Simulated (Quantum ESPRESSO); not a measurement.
**Angle-resolved view of the (001) face of hcp Zn (6-atom slab)**

Aim: the bands that angle-resolved photoemission would see on the (001) face of hcp Zn (6-atom slab), and the vacuum level.

Main program and level: Quantum ESPRESSO 7.5; DFT, PBEsol, plane waves, ultrasoft GBRV pseudopotentials, scalar-relativistic.

Report form: the programs' logs are mostly left out.

The database entry behind the starting cell differs from later determinations by our own check (about 0.3 % long), so it need not match the best structure at ambient conditions.

## Step 1: The structure

The structure is hexagonal, space group P6_3/mmc (No. 194). The conventional cell has a = 2.670 Å, b = 2.670 Å, c = 4.966 Å, α = 90.00°, β = 90.00°, γ = 120.00°. Nearest to Zn lie 12 Zn at 2.67 to 2.92 Å.

## Step 2: The crystal that the slab is cut from

The crystal itself, as given and without relaxation, is the reference for what the surface changes.

scf.in

```
&control
  calculation = 'scf'
  prefix = 'pes'
  outdir = './tmp'
  pseudo_dir = './pp'
  tprnfor = .true.
  tstress = .true.
/
&system
  ibrav = 0
  nat = 2
  ntyp = 1
  ecutwfc = 40.0
  ecutrho = 200.0
  occupations = 'smearing'
  nbnd = 24
  smearing = 'fd'
  degauss = 0.00367
/
&electrons
  conv_thr = 1.2e-08
  mixing_beta = 0.5
  electron_maxstep = 120
/
ATOMIC_SPECIES
Zn 65.3800 zn_pbesol_v1.uspp.F.UPF
CELL_PARAMETERS angstrom
 2.670000000 0.000000000 0.000000000
 -1.335000000 2.312287828 0.000000000
 0.000000000 0.000000000 4.966000000
ATOMIC_POSITIONS crystal
Zn 0.666666667 0.333333333 0.750000000
Zn 0.333333333 0.666666667 0.250000000
K_POINTS automatic
12 12 6 0 0 0
```

On the command line:

```sh
$ OMP_NUM_THREADS=1 mpirun -n 4 pw.x -nk 4 -in scf.in > scf.out
```

It took 29 s on 4 MPI ranks of Intel Xeon at 2.50GHz (Skylake/Cascade Lake), shared host; 88 s of CPU time.

Numbers from this step:

```
free energy  : -12550.9482 eV
Fermi energy : 13.31 eV
pressure     : -5.382 GPa
```

At this lattice the functional leaves a pressure of -5.4 GPa, which narrows the bands against the functional's own equilibrium.

The run ends at a pressure of -5.38 GPa.

## Step 3: Relaxing the atoms

System of this step: Zn. The cell holds 6 atoms: 6 Zn. Its edges and angles: a = 2.670 Å, b = 2.670 Å, c = 25.415 Å, α = 90.0°, β = 90.0°, γ = 120.0°. It derives from Zn. How the cell was made: stoichiometric; both faces alike. Regions: L1, 1 atom (1 Zn); L2, 1 atom (1 Zn); L3, 1 atom (1 Zn); mid, 1 atom (1 Zn); rest, 2 atoms (2 Zn). Vacuum lies along c.

Levels and vacuum steps follow bond lengths, so the atoms are relaxed first. 2 atoms are held to stand for the bulk.

relax.in

```
&control
  calculation = 'relax'
  prefix = 'pes'
  outdir = './tmp'
  pseudo_dir = './pp'
  tprnfor = .true.
  nstep = 45
  forc_conv_thr = 0.00117
/
&system
  ibrav = 0
  nat = 6
  ntyp = 1
  ecutwfc = 40.0
  ecutrho = 200.0
  occupations = 'smearing'
  nbnd = 68
  smearing = 'fd'
  degauss = 0.00367
/
&electrons
  conv_thr = 3.6e-08
  mixing_beta = 0.3
  electron_maxstep = 120
  mixing_mode = 'local-TF'
/
&ions
/
ATOMIC_SPECIES
Zn 65.3800 zn_pbesol_v1.uspp.F.UPF
CELL_PARAMETERS angstrom
 2.670000000 0.000000000 0.000000000
 -1.335000000 2.312287828 0.000000000
 0.000000000 0.000000000 25.415000000
ATOMIC_POSITIONS crystal
Zn 0.333333333 0.666666667 0.744245524
Zn 0.666666667 0.333333333 0.646547315
Zn 0.333333333 0.666666667 0.548849105 0 0 0
Zn 0.666666667 0.333333333 0.451150895 0 0 0
Zn 0.333333333 0.666666667 0.353452685
Zn 0.666666667 0.333333333 0.255754476
K_POINTS automatic
12 12 1 0 0 0
```

On the command line:

```sh
$ OMP_NUM_THREADS=1 mpirun -n 4 pw.x -nk 4 -in relax.in > relax.out
```

It took 24 min on 4 MPI ranks.

Relaxation path:

| step | energy less that of the first step (eV) | largest force (eV/Å) |
| --- | --- | --- |
| 1 | 0.0000 | 0.1228 |
| 2 | -0.0006 | 0.1236 |
| 3 | -0.0013 | 0.1187 |
| 4 | -0.0023 | 0.1143 |
| 5 | -0.0038 | 0.1078 |
| 6 | -0.0059 | 0.1000 |
| 7 | -0.0088 | 0.0875 |
| 8 | -0.0127 | 0.0719 |
| 9 | -0.0175 | 0.1005 |
| 10 | -0.0225 | 0.1356 |
| 11 | -0.0256 | 0.1715 |
| 12 | -0.0280 | 0.1916 |
| 13 | -0.0306 | 0.1802 |
| 14 | -0.0361 | 0.1867 |
| 15 | -0.0404 | 0.2492 |
| 16 | -0.0406 | 0.2510 |

The atoms that moved most (Å):

| atom | dx | dy | dz | length |
| --- | --- | --- | --- | --- |
| Zn6 | 0.000 | 0.000 | 0.273 | 0.273 |
| Zn1 | 0.000 | 0.000 | -0.273 | 0.273 |
| Zn5 | 0.000 | 0.000 | 0.165 | 0.165 |
| Zn2 | 0.000 | 0.000 | -0.165 | 0.165 |

This step gave:

```yaml
free_energy: -37652.5226 eV
fermi_energy: 6.085 eV
```

The relaxation ends 6.8 meV an atom lower, with a reported largest force of 0.25 eV/Å.

## Step 4: Self-consistent run

The self-consistent run comes first.

scf.in

```
&control
  calculation = 'scf'
  prefix = 'pes'
  outdir = './tmp'
  pseudo_dir = './pp'
  tprnfor = .true.
/
&system
  ibrav = 0
  nat = 6
  ntyp = 1
  ecutwfc = 40.0
  ecutrho = 200.0
  occupations = 'smearing'
  nbnd = 68
  smearing = 'fd'
  degauss = 0.00367
/
&electrons
  conv_thr = 3.6e-08
  mixing_beta = 0.3
  electron_maxstep = 120
  mixing_mode = 'local-TF'
/
ATOMIC_SPECIES
Zn 65.3800 zn_pbesol_v1.uspp.F.UPF
CELL_PARAMETERS angstrom
 2.670000120 0.000000000 0.000000000
 -1.335000060 2.312286850 0.000000000
 0.000000000 0.000000000 25.415002210
ATOMIC_POSITIONS crystal
Zn 0.333333330 0.666666670 0.733498320
Zn 0.666666670 0.333333330 0.640074750
Zn 0.333333330 0.666666670 0.548849100
Zn 0.666666670 0.333333330 0.451150900
Zn 0.333333330 0.666666670 0.359925250
Zn 0.666666670 0.333333330 0.266501680
K_POINTS automatic
18 18 1 0 0 0
```

On the command line:

```sh
$ OMP_NUM_THREADS=1 mpirun -n 4 pw.x -nk 4 -in scf.in > scf.out
```

Run time: 2.9 min. Hardware: 4 MPI ranks.

Numbers from this step:

```
free energy  : -37652.5408 eV
Fermi energy : 6.019 eV
```

## Step 5: Planar potential and vacuum level

pp.x writes the bare plus Hartree potential and average.x takes its planar mean, whose flat part in the vacuum is the vacuum level.

pp.in

```
&inputpp
  prefix = 'pes'
  outdir = './tmp'
  filplot = 'v.dat'
  plot_num = 11
/
```

average.in

```
1
v.dat
1.0
400
3
3.779
```

On the command line:

```sh
$ OMP_NUM_THREADS=1 pp.x -in pp.in > pp.out
$ OMP_NUM_THREADS=1 average.x < average.in > average.out
```

Wall time 4 s (1 MPI rank).

This step gave:

| Item | Value |
| --- | --- |
| work function, upper face | 4.206 eV |
| work function, lower face | 4.206 eV |

From the Fermi level. The planar mean, electrostatic potential by z:

| z (Å) | planar mean, electrostatic potential (eV) |
| --- | --- |
| 0.0 | 4.21 |
| 0.5 | 4.21 |
| 1.0 | 4.21 |
| 1.5 | 4.21 |
| 2.0 | 4.21 |
| 2.5 | 4.20 |
| 3.0 | 4.20 |
| 3.5 | 4.20 |
| 4.0 | 4.17 |
| 4.5 | 4.09 |
| 5.0 | 3.76 |
| 5.5 | 2.54 |
| 6.0 | -2.02 |
| 6.5 | -12.7 |
| 7.0 | -13.5 |
| 7.5 | -3.33 |
| 8.0 | 0.357 |
| 8.5 | -4.96 |
| 9.0 | -14.5 |
| 9.5 | -11.7 |
| 10.0 | -1.61 |
| 10.5 | -0.555 |
| 11.0 | -9.23 |
| 11.5 | -15.2 |
| 12.0 | -7.60 |
| 12.5 | 0.308 |
| 13.0 | -0.284 |
| 13.5 | -9.58 |
| 14.0 | -15.1 |
| 14.5 | -7.26 |
| 15.0 | -0.140 |
| 15.5 | -2.79 |
| 16.0 | -13.2 |
| 16.5 | -13.6 |
| 17.0 | -3.23 |
| 17.5 | 0.333 |
| 18.0 | -5.07 |
| 18.5 | -14.4 |
| 19.0 | -11.2 |
| 19.5 | -0.688 |
| 20.0 | 2.87 |
| 20.5 | 3.85 |
| 21.0 | 4.11 |
| 21.5 | 4.18 |
| 22.0 | 4.20 |
| 22.5 | 4.20 |
| 23.0 | 4.21 |
| 23.5 | 4.21 |
| 24.0 | 4.21 |
| 24.5 | 4.21 |
| 25.0 | 4.21 |

## Step 6: Bands by layer

The bands are solved at chosen points on the fixed potential, and their plane-wave coefficients give each state's share by layer.

bands.in, as its differences from scf.in of step 4:

```diff
@@ -1,3 +1,3 @@
 &control
-  calculation = 'scf'
+  calculation = 'bands'
   prefix = 'pes'
@@ -5,3 +5,3 @@
   pseudo_dir = './pp'
-  tprnfor = .true.
+  verbosity = 'high'
 /
@@ -23,2 +23,3 @@
   mixing_mode = 'local-TF'
+  diago_full_acc = .true.
 /
@@ -37,3 +38,12 @@
 Zn 0.666666670 0.333333330 0.266501680
-K_POINTS automatic
-18 18 1 0 0 0
+K_POINTS crystal
+48
+ 0.33333333 0.33333333 0.00000000 1
+ 0.31666667 0.31666667 0.00000000 1
+ 0.30000000 0.30000000 0.00000000 1
+ 0.28333333 0.28333333 0.00000000 1
+ 0.26666667 0.26666667 0.00000000 1
+ 0.25000000 0.25000000 0.00000000 1
+ ! [... 40 more points ...]
+ 0.36666667 0.26666667 0.00000000 1
+ 0.35000000 0.30000000 0.00000000 1
```

On the command line:

```sh
$ OMP_NUM_THREADS=1 mpirun -n 4 pw.x -nk 4 -in bands.in > bands.out
```

Wall time 91 s (4 MPI ranks).

A(k,E), total over k along the path and E. Zero: Fermi level.

Values in eV⁻¹, 12 rows by 16 columns, each cell a mean:
```
 2.5  3.0  0.7  0.3  0.7  0.6  0.3  0.3  0.9  0.3  1.1  1.5  1.0  1.4  1.5  2.4
 2.3  1.5  0.5  0.7  0.1  0.6  1.0  0.8  0.2  0.5  0.7  1.6  1.6  1.6  1.7  2.6
 3.2  1.2  0.4  0.4  0.8  0.1  0.1  0.1  0.4  0.6  0.5  1.5  1.8  1.5  1.9  2.5
 3.1  0.6  0.4  0.6  0.3  0.9  0.9  0.9  0.6  0.4  0.4  0.5  1.6  1.3  0.9  3.3
 1.2  0.8  0.7  0.3  0.6  0.1  0.2  0.1  0.2  0.7  0.4  1.2  0.4  1.0  2.5  2.1
 0.7  1.0  0.7  0.6  0.5  0.5  0.1  0.2  0.8  0.3  0.7  0.9  2.7  3.2  2.8  0.2
 0.1  1.4  0.8  0.7  0.6  0.6  1.0  0.9  0.3  0.8  0.7  0.8  2.5  2.1  0.3  0.1
 0.1  1.0  0.9  0.7  0.6  1.0  0.8  0.9  0.9  0.5  0.8  1.1  0.8  0.2  0.1  0.1
 0.1  0.5  1.3  0.7  0.8  0.3  0.5  0.3  0.5  0.9  1.0  1.4  0.2  0.1  0.1  0.1
 0.2  0.3  1.5  1.3  0.8  1.2  1.0  1.2  1.0  1.0  1.3  1.1  0.3  0.3  0.2  0.2
 1.2  1.5  2.0  3.0  2.5  2.2  2.0  2.0  2.4  2.5  3.2  3.1  3.5  2.8  1.6  1.2
18.2 17.9 17.4 17.8 19.6 20.9 21.4 21.2 20.5 19.9 18.2 16.3 15.7 16.3 17.6 18.2
```
Columns: k along the path (Å⁻¹) from 0 to 3.71; rows upwards: E (eV) from -7.7 to 3.28.

A(k,E), top over k along the path and E. Zero: Fermi level.

Ten even steps from '0' (0.02 eV⁻¹) to '9' (8.21 eV⁻¹), each cell a mean:
```
010100000000000000000000000010
111000000000000000000000000001
010000000000000000000000001000
000000000000000000000000110010
110000000000000000000000000101
100000000000000000000000010001
100000000000000000000000000011
000000000000000000000000000110
000000000000000000000000001110
000000000000000000000001111100
000000000000000000000000011000
000000000000000000000001110000
000000000000000000000000000000
000000000000000000000000000000
000000000000000000000000000000
000000000000000000000000000000
000000000000000000000000000000
000000000000000000000000000000
000000000000000000000000000000
000001111110000111111112110000
566555666666766666777877787765
888888889999999998865444455788
```
Columns: k along the path (Å⁻¹) from 0 to 3.71; rows upwards: E (eV) from -7.7 to 3.28.

A(k,E), middle over k along the path and E. Zero: Fermi level.

Ten even steps from '0' (0.0 eV⁻¹) to '9' (8.9 eV⁻¹), each cell a mean:
```
010100000000000000000000000000
111000000000000000000000000001
000000000000000000000000000000
000000000000000000000000000010
010000000000000000000000000101
110000000000000000000001110000
200000000000000000000000000002
000000000000000000000000000011
000000000000000000000000000010
000000000000000000000000001100
000000000000000000000000111000
000000000000000000000001110000
000000000000000000000000100000
000000000000000000000000000000
000000000000000000000000000000
000000000000000000000000000000
000000000000000000000000000000
000000000000000000000000000000
000000000000000000000000000000
000001100000000000010000000000
333333443344544333455666665433
777776679999999999865555556677
```
Columns: k along the path (Å⁻¹) from 0 to 3.71; rows upwards: E (eV) from -7.7 to 3.28.

Peaks of A(k,E) at the labelled points: for each region the eleven nearest the zero at most, each over 6 % of that point's highest, and the highest may be left out; weight and spread sum the levels within three half widths or 0.3 eV, so near peaks share levels. Peaks of the spectral function, the first 40 of 79 rows:

| point | weight on | E (eV) | A (1/eV) | weight near the peak | rms spread of levels (eV) |
| --- | --- | --- | --- | --- | --- |
| K | total | -7.4 | 24.99 | 13 | 0.143 |
| K | total | -7.18 | 21.04 | 14 | 0.154 |
| K | total | -0.16 | 7.571 | 3 | 0.098 |
| K | total | 0.18 | 8.194 | 3 | 0.072 |
| K | total | 0.52 | 4.261 | 1 | 0 |
| K | total | 1.06 | 6.848 | 2 | 0 |
| K | total | 1.5 | 3.73 | 1 | 0 |
| K | total | 2.44 | 9.5 | 3 | 0.011 |
| K | top | -7.38 | 9.968 | 4.458 | 0.125 |
| K | top | -7.08 | 7.203 | 3.881 | 0.139 |
| K | top | -0.16 | 1.902 | 0.716 | 0.098 |
| K | top | 0.18 | 2.755 | 0.946 | 0.066 |
| K | top | 0.52 | 1.675 | 0.414 | 0 |
| K | top | 1.06 | 2.613 | 0.77 | 0 |
| K | top | 1.5 | 1.243 | 0.329 | 0 |
| K | top | 2.42 | 3.021 | 0.952 | 0.011 |
| K | middle | -7.54 | 7.622 | 4.25 | 0.134 |
| K | middle | -7.16 | 6.968 | 2.591 | 0.102 |
| K | middle | -0.16 | 3.766 | 1.569 | 0.099 |
| K | middle | 0.04 | 2.914 | 2.139 | 0.154 |
| K | middle | 0.16 | 2.685 | 1.107 | 0.077 |
| K | middle | 0.52 | 0.91 | 0.171 | 0 |
| K | middle | 1.06 | 1.622 | 0.461 | 0 |
| K | middle | 1.5 | 1.243 | 0.343 | 0 |
| K | middle | 2.44 | 3.461 | 1.095 | 0.011 |
| Γ | total | -7.44 | 23.73 | 20 | 0.212 |
| Γ | total | -7.32 | 23.42 | 13 | 0.128 |
| Γ | total | -7.16 | 24.14 | 17 | 0.18 |
| Γ | total | -6.98 | 18.66 | 9 | 0.096 |
| Γ | total | -5.84 | 3.588 | 1 | 0 |
| Γ | total | -4 | 3.28 | 1 | 0 |
| Γ | total | -2.68 | 3.249 | 1 | 0 |
| Γ | total | -0.22 | 3.195 | 1 | 0 |
| Γ | total | 2.08 | 3.208 | 1 | 0 |
| Γ | top | -7.44 | 9.212 | 6.434 | 0.201 |
| Γ | top | -7.18 | 7.259 | 6.338 | 0.201 |
| Γ | top | -6.98 | 7.872 | 3.249 | 0.096 |
| Γ | top | -5.84 | 1.173 | 0.324 | 0 |
| Γ | top | -4 | 1.261 | 0.386 | 0 |
| Γ | top | -2.68 | 1.205 | 0.371 | 0 |

States with weight above 0.08 nearest the zero at K of the zone, within the window kept, -8.0 to 3.3 eV (levels that the program groups as degenerate share a row):

| E (eV) | weight, total | weight, top | weight, middle |
| --- | --- | --- | --- |
| -7.08 | 2.00 | 0.83 | 0.33 |
| -7.01 | 2.00 | 0.97 | 0.06 |
| -0.17 | 2.00 | 0.48 | 1.03 |
| 0.04 | 1.00 | 0.23 | 0.54 |
| 0.19 | 2.00 | 0.71 | 0.57 |
| 0.53 | 1.00 | 0.41 | 0.17 |
| 1.06 | 2.00 | 0.77 | 0.46 |
| 1.50 | 1.00 | 0.33 | 0.34 |
| 2.41 | 1.00 | 0.33 | 0.34 |
| 2.44 | 2.00 | 0.62 | 0.75 |

States with weight above 0.08 nearest the zero at Γ of the zone, within the window kept, -8.0 to 3.3 eV (levels that the program groups as degenerate share a row):

| E (eV) | weight, total | weight, top | weight, middle |
| --- | --- | --- | --- |
| -7.28 | 2.00 | 0.70 | 0.60 |
| -7.18 | 2.00 | 0.60 | 0.79 |
| -7.14 | 1.00 | 0.34 | 0.31 |
| -7.13 | 2.00 | 0.31 | 1.38 |
| -6.96 | 4.00 | 1.99 | 0.02 |
| -5.83 | 1.00 | 0.32 | 0.35 |
| -4.01 | 1.00 | 0.39 | 0.23 |
| -2.68 | 1.00 | 0.37 | 0.26 |
| -0.21 | 1.00 | 0.36 | 0.28 |
| 2.09 | 1.00 | 0.37 | 0.23 |

States with weight above 0.08 nearest the zero at M of the zone, within the window kept, -8.0 to 3.3 eV (levels that the program groups as degenerate share a row):

| E (eV) | weight, total | weight, top | weight, middle |
| --- | --- | --- | --- |
| -2.63 | 1.00 | 0.41 | 0.18 |
| -2.33 | 1.00 | 0.15 | 0.69 |
| -2.22 | 1.00 | 0.30 | 0.39 |
| -1.68 | 1.00 | 0.45 | 0.10 |
| -1.58 | 1.00 | 0.42 | 0.16 |
| 0.30 | 1.00 | 0.29 | 0.42 |
| 0.40 | 1.00 | 0.30 | 0.41 |
| 1.29 | 1.00 | 0.42 | 0.16 |
| 1.50 | 1.00 | 0.35 | 0.29 |
| 2.36 | 1.00 | 0.29 | 0.41 |

## Step 7: Other settings: self-consistent run: mixing_beta = 0.7, mixing_mode = "plain" and ecutwfc = 50

This step: DFT, PBEsol, plane waves, ultrasoft GBRV pseudopotentials, scalar-relativistic; changed: mixing_beta = 0.7, mixing_mode = "plain", ecutwfc = 50 (Quantum ESPRESSO 7.5).

Some settings are changed to see whether the read-outs move.

Changes to scf.in since step 4:

```diff
@@ -11,4 +11,4 @@
   ntyp = 1
-  ecutwfc = 40.0
-  ecutrho = 200.0
+  ecutwfc = 50.0
+  ecutrho = 250.0
   occupations = 'smearing'
@@ -20,5 +20,6 @@
   conv_thr = 3.6e-08
-  mixing_beta = 0.3
+  mixing_beta = 0.7
   electron_maxstep = 120
-  mixing_mode = 'local-TF'
+  mixing_mode = 'plain'
+  mixing_ndim = 4
 /
```

On the command line:

```sh
$ OMP_NUM_THREADS=1 mpirun -n 4 pw.x -nk 4 -in scf.in > scf.out
```

It took 3 min on 4 MPI ranks.

Numbers from this step:

| Property | Result |
| --- | --- |
| free energy | -37652.6572 eV |

Against step 4 (now cutoff 680.3 eV, other density grid and other mixing), the free energy moves by -19.4 meV an atom.

## Step 8: Other settings: planar potential: mixing_beta = 0.7, mixing_mode = "plain" and ecutwfc = 50

pp.in is that of step 5.

average.in is that of step 5.

On the command line:

```sh
$ OMP_NUM_THREADS=1 pp.x -in pp.in > pp.out
$ OMP_NUM_THREADS=1 average.x < average.in > average.out
```

Run time: 3.8 s. Hardware: 1 MPI rank.

Numbers from this step:

```yaml
work_function_upper_face: 4.204 eV
work_function_lower_face: 4.204 eV
```

The planar mean, electrostatic potential oscillates, so the rows of the table below give means over windows of 2.38 Å about each position, cut where the curve ends. Its maxima inside the range that stand out by 2 % of the span (Å: eV): 7.9: 0.376, 10.3: 0.0399, 12.7: 0.894, 15.1: 0.0399, 17.5: 0.376. Its minima: 6.8: -14.9, 9.1: -15.2, 11.4: -15.2, 14.0: -15.2, 16.3: -15.2, 18.6: -14.9.

From the Fermi level. Planar mean, electrostatic potential against z; means over each step:

z (Å), planar mean, electrostatic potential (eV) and a bar from the least value:
```
     1.19        4.2 ##############################
     3.57        4.2 ##############################
     5.95       -4.0 ########
     8.33       -6.8 #
    10.71       -7.2 
    13.09       -6.2 ###
    15.47       -7.2 
    17.85       -6.7 #
    20.23        1.6 #######################
    22.61        4.2 ##############################
    24.99        4.2 ##############################
```

## Step 9: What came out

- work function: 4.21 eV

In words: The Fermi level of the (001) face of hcp Zn (6-atom slab) lies 4.21 eV below the vacuum. Only the strongest levels a point were stored, too few to count surface states. Small or evenly spaced maxima in the DOS and spectra can be ripples of the k-mesh or the slab's few quantum-well levels. The slab's own atoms span 11.9 Å, so bulk bands appear as a few quantum-well levels, and states of the two faces can mix.

[Logs are printed without paths, hosts, clocks, repeated set-up lines and the standing remarks that a program may print on its own settings, such as how far it seeks lower states.]

[Hosts, paths, dates, database ids (printed as entryN), source tags and the programs' standing remarks are cut or masked in the printed files.]

[Maps of the electrostatic potential energy from the unnamed code leave out the sawtooth potential of an applied field or a dipole correction, so their vacuum need not be flat; work functions include it.]
